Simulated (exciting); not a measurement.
## O K-edge absorption of BAsO4, all-electron BSE

Aim: the O K absorption edge of BAsO4 with the electron–hole interaction treated explicitly, and what each term of the kernel does.

Method: X-ray absorption, core-level Bethe-Salpeter equation, exchange and statically screened direct term, Tamm-Dancoff, all-electron LAPW+lo LDA, in exciting sodium.

The database entry behind the starting cell is an old determination (1934), so it need not match the best structure at ambient conditions.

**1. Starting point**

The structure is tetragonal, space group I-4 (No. 82). Conventional cell: a = 4.458 Å, b = 4.458 Å, c = 6.796 Å, α = 90.00°, β = 90.00°, γ = 90.00°. Nearest to As lie 4 O at 1.66 Å. Nearest to O lie 1 B at 1.49 Å and 1 As at 1.66 Å. B has 4 O at 1.49 Å nearest. Farther neighbours and most contacts between anions are not listed.

Coordinates:

```xyz
6
Lattice="-2.2290 2.2290 3.3980 2.2290 -2.2290 3.3980 2.2290 2.2290 -3.3980" Properties=species:S:1:pos:R:3 pbc="T T T"
As    0.0000    0.0000    0.0000
O     3.2989    0.7133   -0.9514
O     1.5157    1.0699    4.3494
O    -1.0699    1.5157    2.4466
O     0.7133    1.1591    0.9514
B     0.0000    2.2290    1.6990
```

Differences between curves are given as r.m.s. difference over r.m.s. height.

**2. The self-consistent potential**

The species files are the program's own, with muffin-tin radii set in the input.

input.xml

```
<input>
  <title>BAsO4</title>
  <structure speciespath="." autormt="false" epslat="1.0e-5">
    <crystal>
      <basevect>-4.2121995310 4.2121995310 6.4212893703</basevect>
      <basevect>4.2121995310 -4.2121995310 6.4212893703</basevect>
      <basevect>4.2121995310 4.2121995310 -6.4212893703</basevect>
    </crystal>
    <species speciesfile="As.xml" rmt="1.765">
      <atom coord="0.0000000000 0.0000000000 0.0000000000"/>
    </species>
    <species speciesfile="O.xml" rmt="1.279">
      <atom coord="0.0200000000 0.6000000000 0.9000000000"/>
      <atom coord="0.8800000000 0.9800000000 0.5800000000"/>
      <atom coord="0.7000000000 0.1200000000 0.1000000000"/>
      <atom coord="0.4000000000 0.3000000000 0.4200000000"/>
    </species>
    <species speciesfile="B.xml" rmt="1.447">
      <atom coord="0.7500000000 0.2500000000 0.5000000000"/>
    </species>
  </structure>
  <groundstate do="fromscratch" xctype="LDA_PW" ngridk="4 4 4" rgkmax="7" gmaxvr="15" nempty="8" swidth="0.001" maxscl="100" epsengy="1e-5"/>
</input>
```

Started as:

```
> OMP_NUM_THREADS=1 mpirun -n 2 exciting
```

The log of the run:

```text
EXCITING SODIUM started
********************************************************************************
* Ground-state run starting from atomic densities                              *
********************************************************************************
+ Starting initialization                                                      +
 Lattice vectors (cartesian) :
     -4.2121995310      4.2121995310      6.4212893703
      4.2121995310     -4.2121995310      6.4212893703
      4.2121995310      4.2121995310     -6.4212893703
 Reciprocal lattice vectors (cartesian) :
     -0.0000000000      0.7458318701      0.4892463916
      0.7458318701     -0.0000000000      0.4892463916
      0.7458318701      0.7458318701      0.0000000000
 Unit cell volume                           :     455.7221144027
 Brillouin zone volume                      :       0.5443014627
 Species :    1 (As)
     parameters loaded from                 :    As.xml
     name                                   :    arsenic
     nuclear charge                         :     -33.00000000
     electronic charge                      :      33.00000000
     atomic mass                            :  136573.72190000
     muffin-tin radius                      :       1.76500000
     # of radial points in muffin-tin       :     350
     atomic positions (lattice) :
       1 :   0.00000000  0.00000000  0.00000000
 Species :    2 (O)
     parameters loaded from                 :    O.xml
     name                                   :    oxygen
     nuclear charge                         :      -8.00000000
     electronic charge                      :       8.00000000
     atomic mass                            :   29165.12203000
     muffin-tin radius                      :       1.27900000
     # of radial points in muffin-tin       :     250
     atomic positions (lattice) :
       1 :   0.02000000  0.60000000  0.90000000
       2 :   0.88000000  0.98000000  0.58000000
       3 :   0.70000000  0.12000000  0.10000000
       4 :   0.40000000  0.30000000  0.42000000
 Species :    3 (B)
     parameters loaded from                 :    B.xml
     name                                   :    boron
     nuclear charge                         :      -5.00000000
     electronic charge                      :       5.00000000
     atomic mass                            :   19707.24741000
     muffin-tin radius                      :       1.44700000
     # of radial points in muffin-tin       :     250
     atomic positions (lattice) :
       1 :   0.75000000  0.25000000  0.50000000
 Total number of atoms per unit cell        :       6
 Spin treatment                             :    spin-unpolarised
 Number of Bravais lattice symmetries       :      16
 Number of crystal symmetries               :       4
 k-point grid                               :       4    4    4
 Total number of k-points                   :      20
 k-point set is reduced with crystal symmetries
 R^MT_min * |G+k|_max (rgkmax)              :       7.00000000
 Species with R^MT_min                      :       2 (O)
 Maximum |G+k| for APW functions            :       5.47302580
 Maximum |G| for potential and density      :      15.00000000
 G-vector grid sizes                        :      45    45    45
 Total number of G-vectors                  :   25959
 Maximum angular momentum used for
     APW functions                          :       8
     computing H and O matrix elements      :       8
     potential and density                  :       8
     inner part of muffin-tin               :       2
 Total nuclear charge                       :     -70.00000000
 Total electronic charge                    :      70.00000000
 Total core charge                          :      28.00000000
 Total valence charge                       :      42.00000000
 Number of empty states                     :       8
 Total number of valence states             :      30
 Maximum Hamiltonian size                   :    1341
 Maximum number of plane-waves              :    1307
 Total number of local-orbitals             :      34
 Exchange-correlation type                  :       3
     Perdew-Wang, Phys. Rev. B 45, 13244 (1992)
 Smearing scheme                            :    Gaussian
 Smearing width                             :       0.00100000
 Using multisecant Broyden potential mixing
+ Ending initialization                                                        +
********************************************************************************
* Groundstate module started                                                   *
********************************************************************************
 Output level for this task is set to normal
+ Self-consistent loop started                                                 +
 Density and potential initialised from atomic data
+ SCF iteration number :    1                                                  +
 Total energy                               :     -2581.55492384
 _______________________________________________________________
 Fermi energy                               :         0.09496995
 Kinetic energy                             :      2634.04635816
 Coulomb energy                             :     -5097.78706866
 Exchange energy                            :      -112.21863075
 Correlation energy                         :        -5.59558259
 DOS at Fermi energy (states/Ha/cell)       :         0.00000000
 Electron charges :
     core                                   :        28.00000000
     core leakage                           :         0.00802868
     valence                                :        42.00000000
     interstitial                           :        11.65633270
     charge in muffin-tin spheres :
                  atom     1    As          :        29.27249883
                  atom     2     O          :         6.47609934
                  atom     3     O          :         6.47609934
                  atom     4     O          :         6.47609934
                  atom     5     O          :         6.47609934
                  atom     6     B          :         3.16677111
     total charge in muffin-tins            :        58.34366730
     total charge                           :        70.00000000
 Estimated fundamental gap                  :         0.25221070
        valence-band maximum at    3      0.5000  0.0000  0.0000
     conduction-band minimum at    1      0.0000  0.0000  0.0000
[... further iterations ...]
| Convergence targets achieved. Performing final SCF iteration                 +
 Total energy                               :     -2582.01835491
 _______________________________________________________________
 Fermi energy                               :         0.14965659
 Kinetic energy                             :      2630.38376774
 Coulomb energy                             :     -5095.33511089
 Exchange energy                            :      -111.50323000
 Correlation energy                         :        -5.56378177
 DOS at Fermi energy (states/Ha/cell)       :         0.00000000
 Electron charges :
     core                                   :        28.00000000
     core leakage                           :         0.00779267
     valence                                :        42.00000000
     interstitial                           :        12.65758592
     charge in muffin-tin spheres :
                  atom     1    As          :        29.68082350
                  atom     2     O          :         6.10324213
                  atom     3     O          :         6.10324213
                  atom     4     O          :         6.10324213
                  atom     5     O          :         6.10324213
                  atom     6     B          :         3.24862208
     total charge in muffin-tins            :        57.34241408
     total charge                           :        70.00000000
 Estimated fundamental gap                  :         0.18453790
        valence-band maximum at    3      0.5000  0.0000  0.0000
     conduction-band minimum at    1      0.0000  0.0000  0.0000
+ Self-consistent loop stopped                                                 +
 STATE.OUT is written
********************************************************************************
* Groundstate module stopped                                                   *
********************************************************************************
 Total time spent (seconds)                 :       396.95
| EXCITING SODIUM stopped                                                      =
```

Elapsed: 6.6 min, on 2 MPI ranks of Arm Neoverse V2, shared host.

The mesh shows a gap of 5.02 eV. Core levels (Dirac, from the valence top):

| atom | level | energy (eV) |
| --- | --- | --- |
| As | 2s1/2 | -1478.0 |
| As | 2p1/2 | -1321.3 |
| As | 2p3/2 | -1284.8 |
| As | 3s1/2 | -184.0 |
| As | 3p1/2 | -131.4 |
| As | 3p3/2 | -126.3 |
| O | 1s1/2 | -500.1 |
| B | 1s1/2 | -170.5 |

**3. A richer basis for the empty states**

Each species file gets more local orbitals, built from u and its energy derivative at 0.15 Ha and u at 0.9 Ha.

input.xml is that of step 2.

SPECIES.xml, added lines

```
<lo l="L">  <!-- L = 0, 1, 2 -->
  <wf matchingOrder="0" trialEnergy="0.1500" searchE="false"/>
  <wf matchingOrder="1" trialEnergy="0.1500" searchE="false"/>
  <wf matchingOrder="0" trialEnergy="0.9000" searchE="false"/>
</lo>
```

Started as:

```
> OMP_NUM_THREADS=1 mpirun -n 2 exciting
```

The log of the run:

```text
EXCITING SODIUM started
********************************************************************************
* Ground-state run starting from atomic densities                              *
********************************************************************************
+ Starting initialization                                                      +
[... lattice and species ...]
 Spin treatment                             :    spin-unpolarised
 Number of Bravais lattice symmetries       :      16
[...]
valence-band maximum at    3      0.5000  0.0000  0.0000
     conduction-band minimum at    1      0.0000  0.0000  0.0000
+ Self-consistent loop stopped                                                 +
 STATE.OUT is written
********************************************************************************
* Groundstate module stopped                                                   *
********************************************************************************
 Total time spent (seconds)                 :       423.42
| EXCITING SODIUM stopped                                                      =
[key lines of the parts left out:]
Total energy                               :     -2582.02232994
Fermi energy                               :         0.15025140
```

Elapsed: 7.1 min, on 2 MPI ranks.

Against the first ground state the total energy moves by -18 meV an atom and the gap by 0.01 eV.

(Continued in part 2 of 3.)

[Banner, clock and machine lines of the logs are left out without a mark of their own.]

[Logs are printed without paths, hosts, clocks, repeated set-up lines and the standing remarks that a program may print on its own settings, such as how far it seeks lower states.]

[Hosts, paths, dates, database ids (printed as entryN), source tags and the programs' standing remarks are cut or masked in the printed files.]
